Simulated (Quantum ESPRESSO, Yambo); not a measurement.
# TePb (Fm-3m): Bethe-Salpeter spectra with Yambo, part 2 of 2

Wanted: excitons and ε₂ of TePb (Fm-3m).

Quantum ESPRESSO 7.5 and Yambo 5.3.0; PBE and many-body steps on it, plane waves. Known limits of the many-body steps: not at the basis limit; exchange with frozen shells missing; mesh may overstate the screening; no spin-orbit coupling; coarse k mesh; bindings not settled in the k mesh.

So far. Step 10 (Finite momentum (q 3)): The lowest state lies at 2.349 eV.

### 10. Finite momentum (q 3) (continued)

Longitudinal response along q; broadening 0.1 eV; transition window only; momentum transfer q number 3. Limits: finite bands, cutoff and mesh; exchange with frozen shells missing; mesh may overstate the screening; no spin-orbit coupling; exciton not shown settled in the k mesh. The ε₂ by photon energy; read off at these points:

```
photon energy (eV)     BSE  no electron-hole interaction
              0.00  0.0246                        0.0228
              0.10  0.0256                        0.0237
              0.20  0.0267                        0.0247
              0.30  0.0278                        0.0257
              0.45  0.0298                        0.0274
              0.55  0.0312                        0.0286
              0.65  0.0327                        0.0299
              0.75  0.0343                        0.0313
              0.85  0.0361                        0.0328
              0.95  0.0381                        0.0345
              1.10  0.0415                        0.0373
              1.20  0.0441                        0.0394
              1.30  0.0470                        0.0417
              1.40  0.0502                        0.0443
              1.50  0.0540                        0.0473
              1.60  0.0584                        0.0506
              1.75  0.0668                        0.0567
              1.85  0.0742                        0.0618
              1.95  0.0841                        0.0682
              2.05  0.0986                        0.0768
              2.15   0.123                        0.0896
              2.25   0.172                         0.113
              2.40   0.386                         0.205
              2.50   0.465                         0.269
              2.60   0.371                         0.241
              2.70   0.316                         0.240
              2.80   0.373                         0.277
              2.90   0.638                         0.465
              3.05   0.811                         0.656
              3.10   0.925                         0.713
              3.15   0.863                         0.771
              3.25   0.598                         0.510
              3.35   0.680                         0.402
              3.45   0.810                         0.449
              3.55    1.01                         0.563
              3.70    1.13                         0.833
              3.80    1.36                         0.927
              3.90    2.26                          1.48
              4.00    2.68                          2.26
```

The program warns that the window of bands cuts a degenerate level, which breaks the symmetry of states and spectrum.

### 11. RPA with local fields (no direct term)

Contents of bse9.in:

```
optics
bss
bse
em1s
dipoles
rim_cut
RandQpts= 1000000
RandGvec= 1 RL
Chimod= "HARTREE"
BSKmod= "HARTREE"
BSEmod= "resonant"
BSSmod= "h"
BSENGexx= 30 Ry
BSENGBlk= 6 Ry
% BSEQptR
 1 | 1 |
%
% BSEBands
 13 | 22 |
%
% BEnRange
 0 | 6 | eV
%
% BDmRange
 0.1 | 0.1 | eV
%
BEnSteps= 121
% BLongDir
 1 | 0 | 0 |
%
% BndsRnXs
 1 | 86 |
%
NGsBlkXs= 6 Ry
% LongDrXs
 1 | 1 | 1 |
%
% KfnQP_E
 0.362 | 1.0 | 1.0 |
%
BSHayTrs= -0.02
```

On the command line:

```console
$ OMP_NUM_THREADS=1 mpirun -n 4 yambo -F bse9.in -J bse9,bse3_W -C bse9 > bse9.log
```

This step gave:

```yaml
transitions_in_the_window: 1344
direct_gap_of_the_transition_levels: 1.098 eV
```

### 12. Bands beyond the database

Contents of bse10.in:

```
optics
bss
bse
em1s
dipoles
rim_cut
RandQpts= 1000000
RandGvec= 1 RL
Chimod= "HARTREE"
BSKmod= "SEX"
BSEmod= "resonant"
BSSmod= "d"
BSENGexx= 30 Ry
BSENGBlk= 6 Ry
% BSEQptR
 1 | 1 |
%
% BSEBands
 15 | 188 |
%
% BEnRange
 0 | 4 | eV
%
% BDmRange
 0.1 | 0.1 | eV
%
BEnSteps= 81
% BLongDir
 1 | 0 | 0 |
%
% BndsRnXs
 1 | 86 |
%
NGsBlkXs= 6 Ry
% LongDrXs
 1 | 1 | 1 |
%
% KfnQP_E
 0.362 | 1.0 | 1.0 |
%
WRbsWF
```

On the command line:

```console
$ OMP_NUM_THREADS=1 mpirun -n 4 yambo -F bse10.in -J bse10,bse3_W -C bse10 > bse10.log
```

The run stopped with an error.

The program's words: [ERROR] STOP signal received while in[08.01.03] Loading Dipoles @q1 [ERROR] [DIP] Header not correct or missing while reading dipoles

The fault put into this input: bands beyond the database.

### 13. The runs together

```
                                   run   mesh  transitions  broadening (eV)  direct gap (eV)  lowest state (eV)  binding (eV)  mesh cell's term (eV)  tallest peak (eV)  height
                              excitons  4×4×4         1344              0.1            1.098              1.063         0.035                  0.066               1.60     105
                      levels from G0W0  4×4×4         1152              0.1            1.098              1.063         0.035                  0.066               1.55     106
            triplet (no exchange term)  4×4×4         1152              0.1            1.098              1.036         0.062                  0.066                  -       -
                   beyond Tamm-Dancoff  4×4×4         1152              0.1            1.098              1.061         0.036                  0.066               1.55     102
                 finite momentum (q 2)  4×4×4         1152              0.1                -              1.717             -                      -               3.80    38.7
                 finite momentum (q 3)  4×4×4         1152              0.1                -              2.349             -                      -                  -       -
RPA with local fields (no direct term)  4×4×4         1344              0.1            1.098                  -             -                      -               1.65    95.9
```

### 14. Results

| Quantity | Value |
| --- | --- |
| excitons | lowest state 1.063 eV (not settled in the k mesh) |
| levels from G0W0 | lowest state 1.063 eV (not settled in the k mesh) |
| triplet (no exchange term) | lowest state 1.036 eV (not settled in the k mesh) |
| beyond Tamm-Dancoff | lowest state 1.061 eV (not settled in the k mesh) |
| finite momentum (q 2) | lowest state 1.717 eV (not settled in the k mesh) |
| finite momentum (q 3) | lowest state 2.349 eV (not settled in the k mesh) |
| RPA with local fields (no direct term) | tallest peak 1.6 eV |

**Reading.** On the 4×4×4 mesh the lowest exciton lies at 1.063 eV, 0.035 eV below the direct gap; one cell of the mesh carries a screened Coulomb term of 0.07 eV, so this binding is not shown settled. Levels from G0W0, against «excitons (4×4×4)»: the lowest state stays within 0.01 eV (keys changed: BSEBands, BEnSteps, KfnQP_E, BEnRange and the band window). Triplet (no exchange term), against «excitons (4×4×4)»: the lowest state moves by −0.027 eV (keys changed: BSEBands, BSENGexx, BEnSteps, BEnRange and the band window). Triplets are dark. Beyond Tamm-Dancoff, against «excitons (4×4×4)»: the lowest state stays within 0.01 eV (keys changed: BSEBands, BSEmod, BEnSteps, BEnRange and the band window). Finite momentum (q 2), against «excitons (4×4×4)»: the lowest state moves by +0.654 eV (keys changed: BSEBands, BSEQptR, BEnSteps, BEnRange and the band window). Finite momentum (q 3), against «excitons (4×4×4)»: the lowest state moves by +1.286 eV (keys changed: BSEBands, BSEQptR, BEnSteps, BEnRange and the band window). RPA with local fields (no direct term), against «excitons (4×4×4)»: the tallest peak goes from 1.60 eV to 1.65 eV (keys changed: BSKmod, BSSmod and BSHayTrs). A rigid shift treats all transitions alike. In the G0W0 table the openings from the upper filled bands to the empty bands at the same k run from +0.28 to +1.10 eV (median +0.47), where the shift is +0.36 eV, so peaks stand off by such differences. Lines within a few meV of each other can be one level split by numerical noise, or distinct levels. Screening is static and electronic alone, and only transitions inside the band window count. Where an edge is built on 6p states of lead, bismuth or thallium, scalar-relativistic gaps usually stand too wide, by a few tenths to over one eV. The norm-conserving file of at least one element keeps a d shell over frozen s and p shells of the same row. Exchange with those shells is missing from the self-energy, an error of 0.3 to 0.9 eV in cases checked, whose sign depends on which edge lies on those atoms. The RPA ε∞ on this mesh reaches over 25; with a narrow direct gap a coarse mesh can overstate it, and the correction is then too small. The many-body steps are scalar-relativistic: spin-orbit coupling is not in them.

[Paths, hosts, dates, memory and timing lines, banners, echoed tables and standing remarks are left out of the program output.]

[Logs are printed without paths, hosts, clocks, repeated set-up lines and the standing remarks that a program may print on its own settings, such as how far it seeks lower states.]

[Runs of the session that timed out or met a known fault of the program may be left out.]

[Hosts, paths, dates, database ids (printed as entryN), source tags and the programs' standing remarks are cut or masked in the printed files.]
